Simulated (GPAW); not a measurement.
# Quasiparticle gap of HfSeS (P3m1) in GPAW

How does a plane-wave GW calculation on HfSeS (P3m1) run from the first input to the gap?

Main program and level: GPAW 26.7.0; LDA and many-body steps on it, plane waves.

## (1) The structure

It takes space group P3m1 (No. 156, trigonal). The conventional cell has a = 3.702 Å, b = 3.702 Å, c = 6.283 Å, α = 90.00°, β = 90.00°, γ = 120.00°. Hf has 3 S at 2.54 Å and 3 Se at 2.67 Å nearest. Nearest to Se lie 3 Hf at 2.67 Å. Nearest to S lie 3 Hf at 2.54 Å. Farther neighbours and most contacts between anions are not listed.

The cell and positions are those that the Materials Project relaxed with its own functionals (PBE, PBE+U or r2SCAN), kept fixed. Spin-orbit coupling is left out unless a step names it.

## (2) Ground state

This step: GPAW 26.7.0; DFT, LDA, plane waves, PAW.

The ground-state density comes first.

Input file run.py:

```python
import json
import numpy as np
from gpaw.mpi import world
from ase import Atoms
from gpaw import GPAW, PW, FermiDirac

atoms = Atoms(['Hf', 'Se', 'S'],
    cell=[[3.7020407655, 0.0000000000, 0.0000000000],
      [-1.8510203827, 3.2060613488, 0.0000000000],
      [0.0000000000, 0.0000000000, 6.2831612907]],
    scaled_positions=[[0.6666666667, 0.3333333333, 0.9881210900],
      [0.0000000000, 0.0000000000, 0.2424842600],
      [0.3333333333, 0.6666666667, 0.7693946500]],
    pbc=(True, True, True))
calc = GPAW(mode=PW(450),
    xc='LDA',
    kpts={'size': (6, 6, 4), 'gamma': True},
    occupations=FermiDirac(0.001),
    nbands=-7,
    convergence={'density': 1e-6, 'bands': -3},
    maxiter=100,
    txt='gs.txt')
atoms.calc = calc
res = {'energy': atoms.get_potential_energy()}
kpts = calc.get_ibz_k_points()
res['kpts'] = kpts
res['eigenvalues'] = [calc.get_eigenvalues(kpt=k) for k in range(len(kpts))]
res['n_electrons'] = calc.get_number_of_electrons()
calc.write('gs.gpw')

if world.rank == 0:
    with open('result.json', 'w') as f:
        json.dump(res, f, default=lambda x: x.tolist())
```

Started as:

```sh
$ mpirun -n 4 gpaw python run.py
```

Numbers of over 12 decimals in the logs are rounded to 6 here.

Log:

```text
__  _  _
 | _ |_)|_||  |
 |__||  | ||/\| - 26.7.0

Input parameters:
  mode=PW(ecut=450.000000),
  convergence={'density': 1e-06, 'bands': -3},
  kpts=MonkhorstPack(size=(6, 6, 4), gamma=True),
  maxiter=100,
  nbands=-7,
  occupations=Occupations(name='fermi-dirac', width=0.001, fixmagmom=False),
  xc=XC(name='LDA')
  [... matrices ...]
Diagonalizing LCAO Hamiltonian
Converting LCAO to pw mode

            Hf
        S

       Se

Atoms  # Å, Bohr magnetons
|   | symbol |         x |        y |        z |    initial magnetic moments |
| 0 |     Hf |  1.851020 | 1.068687 | 6.208524 | ( 0.0000,  0.0000,  0.0000) |
| 1 |     Se |  0.000000 | 0.000000 | 1.523568 | ( 0.0000,  0.0000,  0.0000) |
| 2 |      S | -0.000000 | 2.137374 | 4.834231 | ( 0.0000,  0.0000,  0.0000) |

Unit cell  # Å
| periodic |         x |        y |        z |  lengths |     angles |
|      yes |  3.702041 | 0.000000 | 0.000000 | 3.702041 |  90.000000 |
|      yes | -1.851020 | 3.206061 | 0.000000 | 3.702041 |  90.000000 |
|      yes |  0.000000 | 0.000000 | 6.283161 | 6.283161 | 120.000000 |

Number of symmetries: 6
Symmetry operations  # r_c * U_cc + t_c -> r_c
|   | kind |            matrix            |
| 0 |  σ   |  1, 1, 0,  0,-1, 0,  0, 0, 1 |
| 1 |  E   |  1, 0, 0,  0, 1, 0,  0, 0, 1 |
| 2 |  C3  |  0, 1, 0, -1,-1, 0,  0, 0, 1 |
| 3 |  σ   |  0,-1, 0, -1, 0, 0,  0, 0, 1 |
| 4 |  σ   | -1, 0, 0,  1, 1, 0,  0, 0, 1 |
| 5 |  C3  | -1,-1, 0,  1, 0, 0,  0, 0, 1 |

BZ-sampling:
  Number of BZ points: 144
  Number of IBZ points: 24

  Monkhorst-Pack size: [6, 6, 4]
  Monkhorst-Pack shift: [0.083333, 0.083333, 0.125]

K-points  # in reciprocal-cell coordinates
|     |                                coordinates |     weight |
|   0 | (  0.00000000,   0.00000000,   0.00000000) | 0.00694444 |
|   1 | (  0.00000000,   0.00000000,   0.25000000) | 0.01388889 |
|   2 | (  0.00000000,   0.00000000,   0.50000000) | 0.00694444 |
|   3 | (  0.16666667,   0.00000000,  -0.25000000) | 0.04166667 |
|   4 | (  0.16666667,   0.00000000,   0.00000000) | 0.04166667 |
|   5 | (  0.16666667,   0.00000000,   0.25000000) | 0.04166667 |
|   6 | (  0.16666667,   0.00000000,   0.50000000) | 0.04166667 |
|   7 | (  0.33333333,  -0.16666667,   0.00000000) | 0.04166667 |
|   8 | (  0.33333333,  -0.16666667,   0.25000000) | 0.08333333 |
|   9 | (  0.33333333,  -0.16666667,   0.50000000) | 0.04166667 |
| ... |                                            |            |
|  23 | (  0.50000000,   0.50000000,   0.50000000) | 0.02083333 |

Plane wave coefficients: 1641
Cutoff: 450.000000 eV

Spin-components: 1 (collinear spins)
Bands:           19
Projectors:      16
Spin-degeneracy: 2
Datatype:        complex128

  Storage: CPU
  Wave functions: 11_885_184 bytes (2_971_296 per core)
  Projectors: 17_515_008 bytes (4_378_752 per core)
  [... matrices ...]
Parallelization:
  kpt:    4
  domain: 1
  band:   1

Density:
  Valence electrons: 24.0
  Components: 1
  Grid points: [20 20 32]
  Charge: 0.0  # |e|

Potential:
  Grid points: [20 20 32]

species:
  Hf:
    name:    Hafnium
    Z:       72.0
    valence: 12
    core:    60
    charge:  0.0  # [|e|]
    compensation charges:
      type: gauss
      rc: 0.41  # [Å]
      lmax: 2
    cutoffs:
      filter: 2.36  # [Å]
      core: 4.02  # [Å]
    projectors
    | kind |    occ | energy [eV] | rcut [Å] |
    |   5s |  2.000 |     -66.988 |    1.397 |
    |   6s |  2.000 |      -5.250 |    1.397 |
    |   5p |  6.000 |     -35.740 |    1.307 |
    |   6p |  0.000 |      -1.470 |    1.307 |
    |   5d |  2.000 |      -2.880 |    1.334 |
    |    d |        |      24.331 |    1.334 |

    Using partial waves for Hf as LCAO basis

  Se:
    name:    Selenium
    Z:       34.0
    valence: 6
    core:    28
    charge:  0.0  # [|e|]
    compensation charges:
      type: gauss
      rc: 0.27  # [Å]
      lmax: 2
    cutoffs:
      filter: 1.77  # [Å]
      core: 2.67  # [Å]
    projectors
    | kind |    occ | energy [eV] | rcut [Å] |
    |   4s |  2.000 |     -17.472 |    0.847 |
    |   4p |  4.000 |      -6.656 |    1.005 |
    |    s |        |       9.739 |    0.847 |
    |    p |        |      20.555 |    1.005 |
    |    d |        |       0.000 |    0.847 |

    Using partial waves for Se as LCAO basis

  S:
    name:    Sulfur
    Z:       16.0
    valence: 6
    core:    10
    charge:  0.0  # [|e|]
    compensation charges:
      type: gauss
      rc: 0.24  # [Å]
      lmax: 2
    cutoffs:
      filter: 1.77  # [Å]
      core: 1.66  # [Å]
    projectors
    | kind |    occ | energy [eV] | rcut [Å] |
    |   3s |  2.000 |     -17.278 |    0.974 |
    |   3p |  4.000 |      -7.106 |    0.979 |
    |    s |        |       9.933 |    0.974 |
    |    p |        |      20.105 |    0.979 |
    |    d |        |       0.000 |    0.900 |

    Using partial waves for S as LCAO basis

Reference energy: -486483.086072  # eV

eigensolver:
  PPCG
  Converge bands: -3
  niter=2

density mixing:
  MSR1-Mixer
  Pratt-step length: 0.05
  Maximum mixing coefficient: 0.75
  Old densities: 10
  SVD Regularization: 0.005
  Good broyden scale: 1.0
  Trust region scale: 1.0
  Backstep threshold: 4.0
  History deletion threshold: 6.0
  Fourier metric: weight=20.0, sigma=0.015

occupation numbers:
  Fermi-Dirac:
    width: 0.0010  # eV

poisson solver:
  ecut: 3600.000000  # eV

xc functional:
  name: None

Initialization done in: 1.762 s

convergence criteria:
- Maximum integral of absolute [dens]ity change: 1e-06 electrons / valence electron
- Maximum [total energy] change in last 3 cyles: 0.0005 eV / valence electron
- Maximum integral of absolute [eigenst]ate change: 4e-08 eV^2 / valence electron
maximum number of iterations: 100

SCF iterations
|iter     |     time |      energy | eigst |  dens |
|iter:   1|  |  -22.159024 | +0.74 |       |
|iter:   2|  |  -21.998671 | -0.89 | -1.05 |
|iter:   3|  |  -21.463516 | -0.73 | -1.10 |
|iter:   4|  |  -21.453929 | -1.51 | -1.61 |
|iter:   5|  |  -21.452223c| -2.23 | -1.91 |
|iter:   6|  |  -21.449435c| -2.94 | -2.15 |
|iter:   7|  |  -21.449421c| -4.20 | -3.19 |
|iter:   8|  |  -21.449412c| -5.58 | -3.46 |
|iter:   9|  |  -21.449412c| -6.76 | -3.96 |
|iter:  10|  |  -21.449412c| -7.36 | -4.69 |
|iter:  11|  |  -21.449412c| -7.84c| -5.45 |
|iter:  12|  |  -21.449412c| -8.13c| -5.95 |
|iter:  13|  |  -21.449412c| -8.40c| -6.54c|

Converged in 13 steps
SCF loop duration: 2.908 s (0.224 s/step)
Energy contributions relative to reference atoms: (reference = -486483.086072)
  [... matrices ...]
Energy contributions:
  Kinetic:          18.259495
  Coulomb:         -20.724150
  Zero:             -0.421497
  External:          0.000000
  Xc:              -18.563260
  Entropy:          -0.000000
  Spinorbit:         0.000000
  ----------------------------
  Free energy:     -21.449412
  Extrapolated:    -21.449412

dipole moment: (-5.071711, -12.849458, 21.109425)  # |e|*Ang

Fermi level: 5.453
Eigenvalues  # (at kpt = [0.000, 0.000, 0.000])
| band index |      eig [eV] | occ [0-2] |
|          0 |       -57.355 |     2.000 |
|        ... |               |           |
|          4 |        -8.422 |     2.000 |
|          5 |        -6.956 |     2.000 |
|          6 |         0.054 |     2.000 |
|          7 |         1.964 |     2.000 |
|          8 |         1.964 |     2.000 |
|          9 |         4.584 |     2.000 |
|         10 |         4.917 |     2.000 |
|         11 |         4.917 |     2.000 |
|         12 |         6.387 |     0.000 |
|         13 |         6.387 |     0.000 |
|         14 |         6.944 |     0.000 |
|         15 |         9.315 |     0.000 |
|         16 |         9.996 |     0.000 |
|         17 |         9.996 |     0.000 |
|         18 |        10.273 |     0.000 |

Gap: 0.647 eV
Transition (v -> c):
  (s=0, k=0, n=11, [0.00, 0.00, 0.00]) -> (s=0, k=23, n=12, [0.50, 0.50, 0.50])
Direct/indirect transitions are different
Direct gap: 1.471 eV
Transition at: (s=0, k=0, n=11, [0.00, 0.00, 0.00])
# Writing to gs.gpw (mode='')
  [... matrices ...]
```

The job ended after 6.5 s (4 MPI ranks of Intel Xeon 6975P-C (Granite Rapids), shared host; peak memory 0.69 GiB; 25 s of CPU time).

Numbers from this step:

- total energy: -21.45 eV
- gap: 0.6467 eV
- k of the valence top: 0, 0, 0
- k of the conduction bottom: 0.5, 0.5, 0.5
- least direct gap: 1.471 eV

The gap is indirect, with the least direct gap 0.82 eV higher.

## (3) Empty states on the mesh, 3×3×2 mesh, 352 bands

The sums over transitions need many empty states on a uniform mesh; this step solves for them.

Input file run.py:

```python
import json
import numpy as np
from gpaw.mpi import world
from gpaw import GPAW

calc = GPAW('gs.gpw').fixed_density(kpts={'size': (3, 3, 2), 'gamma': True},
    parallel={'domain': 1, 'band': 1},
    txt='nscf.txt')
calc.diagonalize_full_hamiltonian(nbands=352)
calc.write('full.gpw', mode='all')
res = {}
kpts = calc.get_ibz_k_points()
res['kpts'] = kpts
res['eigenvalues'] = [calc.get_eigenvalues(kpt=k) for k in range(len(kpts))]
res['n_electrons'] = calc.get_number_of_electrons()

if world.rank == 0:
    with open('result.json', 'w') as f:
        json.dump(res, f, default=lambda x: x.tolist())
```

Started as:

```sh
$ mpirun -n 4 gpaw python run.py
```

Log:

```text
Diagonalizing LCAO Hamiltonian
Converting LCAO to pw mode
convergence criteria:
- Maximum integral of absolute [eigenst]ate change: 4e-08 eV^2 / valence electron
maximum number of iterations: 100

SCF iterations
|iter     |     time |      energy | eigst |  dens |
|iter:   1|  |             | +0.49 |       |
|iter:   2|  |             | -0.85 |       |
|iter:   3|  |             | -2.07 |       |
[...]
|iter:   9|  |             | -6.74 |       |
|iter:  10|  |             | -7.29 |       |
|iter:  11|  |             | -7.72c|       |
SCF steps: 11
  __  _  _
 | _ |_)|_||  |
 |__||  | ||/\| - 26.7.0

Input parameters:
  mode=PW(ecut=450.000000),
  convergence={'density': 1e-06, 'bands': -3},
  gpts=array([20, 20, 32]),
  kpts=MonkhorstPack(size=(3, 3, 2), gamma=True),
  maxiter=100,
  nbands=19,
  occupations=Occupations(name='fermi-dirac', width=0.001, fixmagmom=False),
  parallel={'domain': 1, 'band': 1},
  xc=XC(name='LDA')
Matrix size: 1629x1629
# Writing to full.gpw (mode='all')
  [... matrices ...]

timing:  # [seconds]
  Total: 7.947  # ━━━━━━━━━━━━━━━━━━━━━━━━━━━━━━━━━━━━━━━━━━━━━━━━━━━━━━━━━━━
```

Run time: 13 s. Hardware: 4 MPI ranks; peak memory 1.4 GiB.

This step gave:

* gap: 0.8242 eV
* k of the valence top: 0, 0, 0
* k of the conduction bottom: 0.3333, 0, 0.5
* least direct gap: 1.471 eV
* k points computed: 6
* lowest point of the top converged band, above the valence top: 148.9962 eV

On this mesh the gap is 0.824 eV. The earlier step found 0.647 eV, so this mesh misses an edge.

## (4) Screening and self-energy, 3×3×2 mesh, 159 bands, screening to 96 eV

Now the one-shot GW correction: screening in the RPA, then the self-energy of the levels asked for.

This step: G0W0 on LDA, plane waves, PAW.

Input file run.py:

```python
import json
import numpy as np
from gpaw.mpi import world
from gpaw.response.g0w0 import G0W0

gw = G0W0('full.gpw',
    filename='gw',
    kpts=[0, 3],
    bands=(10, 14),
    ecut=96,
    nbands=159,
    integrate_gamma='WS',
    ppa=True)
gw.calculate()
res = {mode: {k: v for k, v in r.items() if k != 'sigma_eskwn'}
       for mode, r in gw.all_results.items()}

if world.rank == 0:
    with open('result.json', 'w') as f:
        json.dump(res, f, default=lambda x: x.tolist())
```

Started as:

```sh
$ mpirun -n 4 gpaw python run.py
```

Log:

```text
Using integrator: PointIntegrator
FrequencyGridDescriptor(from 0.000+0.000j to 0.000+27.211j eV, 2 points)
Nonperiodic BCs:  [False False False]
Using integrator: PointIntegrator
FrequencyGridDescriptor(from 0.000+0.000j to 0.000+27.211j eV, 2 points)
Nonperiodic BCs:  [False False False]
  ___  _ _ _
 |   || | | |
 | | || | | |
 |__ ||_____|
 |___|

BZ k-points: Symmetries present (total): 6

  [... matrices ...]
18 k-points: 3 x 3 x 2 Monkhorst-Pack grid + [0.000000,0.000000,1/4]
6 k-points in the irreducible part of the Brillouin zone
       k-points in crystal coordinates                weights
   0:     0.00000000    0.00000000    0.00000000          1/18
   1:     0.00000000    0.00000000    0.50000000          1/18
   2:     0.33333333    0.00000000    0.00000000          6/18
   3:     0.33333333    0.00000000    0.50000000          6/18
   4:     0.33333333    0.33333333    0.00000000          2/18
   5:     0.33333333    0.33333333    0.50000000          2/18

Distributing spins, k-points and bands (1 x 2 x 4) over 4 processes
Number of blocks: 1

Quasi particle states:
k-points (IBZ indices): [0, 3]
Band range: (10, 14)
  [... matrices ...]
Computational parameters:
Plane wave cut-off: 96 eV
Number of bands: 159
Coulomb cutoff: None
Broadening: 0.1 eV

fxc modes: GW
Kernel: RPA
Using Godby-Needs plasmon-pole approximation:
  Fitting energy: i*E0, E0 = 1.000 Hartree
Summing all q:

Calculating screened Coulomb potential
No Coulomb truncation
FrequencyGridDescriptor(from 0.000+0.000j to 0.000+27.211j eV, 2 points)
Removing empty qpoint cache files...

Calculating chi0 body with:
    Ground state adapter containing:
    Number of spins: 1
    Number of kpoints: 18
    Number of irreducible kpoints: 6
    Number of completely occupied states: 12
    Number of partially occupied states: 12
    Occupied states memory: 2.34375 M / cpu

    Linear response parametrization:
    q_c: [0.0, 0.0, 0.0]
    Number of frequency points: 2
    Planewave cutoff: 96.0
    Number of bands: 159
    Number of planewaves: 149
    Broadening (eta): 1e-06
    comm.size: 4
    kncomm.size: 4
    blockcomm.size: 1

    Memory estimate of potentially large arrays:
        chi0_wGG: 0.677521 M / cpu
Integrating chi0 body.

Symmetries of q_c:
    Direct symmetries (Uq -> q): 6
    Indirect symmetries (TUq -> q): 6
In total 12 allowed symmetries.

  [... matrices ...]
6 groups of equivalent kpoints. 66.666667% reduction.

Integral kind: response function
Integrating chi0 head and wings.

Symmetries of q_c:
    Direct symmetries (Uq -> q): 6
    Indirect symmetries (TUq -> q): 6
In total 12 allowed symmetries.

  [... matrices ...]
6 groups of equivalent kpoints. 66.666667% reduction.

Integral kind: response function wings

Calculating chi0 body with:
    Ground state adapter containing:
    Number of spins: 1
    Number of kpoints: 18
    Number of irreducible kpoints: 6
    Number of completely occupied states: 12
    Number of partially occupied states: 12
    Occupied states memory: 2.34375 M / cpu

[... the further q-points ...]

Results:
f:      Occupation numbers
eps:     KS-eigenvalues [eV]
vxc:     KS vxc [eV]
exx:     Exact exchange [eV]
sigma:   Self-energies [eV]
dsigma:  Self-energy derivatives
Z:       Renormalization factors
qp:      QP-energies [eV]

k-point 0 (0): (0.000, 0.000, 0.000)                GW
band       f     eps     vxc     exx   sigma  dsigma       Z      qp
                                                                   GW
  10   1.000   4.917 -16.201 -18.284   1.785  -0.275   0.784   4.684
  11   1.000   4.917 -16.201 -18.284   1.785  -0.275   0.784   4.684
  12   0.000   6.387 -16.354 -10.569  -4.523  -0.266   0.790   7.384
  13   0.000   6.387 -16.354 -10.569  -4.523  -0.266   0.790   7.384

k-point 1 (3): (0.333, 0.000, 0.500)                GW
band       f     eps     vxc     exx   sigma  dsigma       Z      qp
                                                                   GW
  10   1.000   3.758 -15.114 -17.521   2.024  -0.284   0.779   3.460
  11   1.000   3.793 -15.575 -17.858   1.921  -0.278   0.783   3.510
  12   0.000   5.741 -14.832  -9.719  -4.099  -0.260   0.794   6.545
  13   0.000   7.972 -17.747 -11.422  -4.938  -0.281   0.781   9.054
```

The job ended after 19 s (4 MPI ranks; peak memory 1.4 GiB; 74 s of CPU time).

This step gave:

- G0W0 gap on the points computed: 1.862 eV
- least direct G0W0 gap on the computed points: 2.700 eV
- Z at the valence top: 0.7842
- Z at the conduction bottom: 0.7937
- starting gap on the mesh: 0.8242 eV
- k of the valence top: 0, 0, 0
- k of the conduction bottom: 0.3333, 0, 0.5

The gap on the mesh goes from 0.82 eV to 1.86 eV, a correction of +1.04 eV. The start differs from the 0.65 eV found before because the two sample other k points.

Limits: finite bands, cutoff and mesh; no spin-orbit coupling; coarse k mesh. v1 is the top filled band, c1 the lowest empty one. The levels before and after the correction (eV, zero at the valence-band top of each column):

```csv
,conduction bottom,valence top
Kohn-Sham,0.82,0.00
G0W0,1.86,0.00
```

```csv
,level,energy (eV)
Kohn-Sham,Γ v2-v1,0.000
Kohn-Sham,Γ c1-c2,1.471
Kohn-Sham,(0.333 0 0.5) v2,-1.159
Kohn-Sham,(0.333 0 0.5) v1,-1.124
Kohn-Sham,(0.333 0 0.5) c1,0.824
Kohn-Sham,(0.333 0 0.5) c2,3.055
G0W0,Γ v2-v1,0.000
G0W0,Γ c1-c2,2.700
G0W0,(0.333 0 0.5) v2,-1.223
G0W0,(0.333 0 0.5) v1,-1.174
G0W0,(0.333 0 0.5) c1,1.862
G0W0,(0.333 0 0.5) c2,4.371
```

## (5) Where the time went

Times are wall times on 4 MPI ranks of Intel Xeon 6975P-C (Granite Rapids), shared host, good to a factor of about two.

```csv
step,time,share,memory (GiB)
ground state,6.5 s,17 %,0.69
empty states on the mesh,13 s,34 %,1.4
screening and self-energy,19 s,49 %,1.4
```

## (6) Outcome

* LDA gap: 0.65 eV, indirect
* G0W0 gap on the mesh: 1.86 eV
* G0W0 gap over the zone (rigid shift): 1.68 eV
* GW settings: 3×3×2 mesh, 159 bands, screening to 96 eV, Godby-Needs plasmon pole
* known limits: not at the basis limit; no spin-orbit coupling; coarse k mesh

G0W0 moves the gap on the mesh from 0.82 eV to 1.86 eV (+1.04 eV), with Z of 0.78 and 0.79 at the edges. The mesh misses the band edges by 0.18 eV in all; a rigid shift gives 1.68 eV for the zone. Only 2 of the mesh's irreducible points were corrected, so a valley elsewhere could overtake. Bands and cutoff are finite, so the gap is not at the basis limit. The miss can reach some tenths of an eV and take either sign; the mesh is an error of its own. These stock PAW sets were not made for GW; the filled d or f shell of Hf and Se lies in the frozen core, which bears on start and correction. In the G0W0 run levels were corrected at 2 k points alone, so a gap called «on the mesh» is the least over those, and an edge elsewhere would be missed. A denser mesh or path gives a starting gap of 0.65 eV: the GW mesh misses a band edge, so its gaps are not the fundamental one. The 3×3×2 mesh is coarse for this cell, which bears on the long-range parts of exchange and screening. The many-body steps are scalar-relativistic: spin-orbit coupling is not in them.

[Paths, hosts, dates, memory and timing lines, banners, echoed tables and standing remarks are left out of the program output.]

[Logs are printed without paths, hosts, clocks, repeated set-up lines and the standing remarks that a program may print on its own settings, such as how far it seeks lower states.]

[Runs of the session that timed out or met a known fault of the program may be left out.]

[Hosts, paths, dates, database ids (printed as entryN), source tags and the programs' standing remarks are cut or masked in the printed files.]
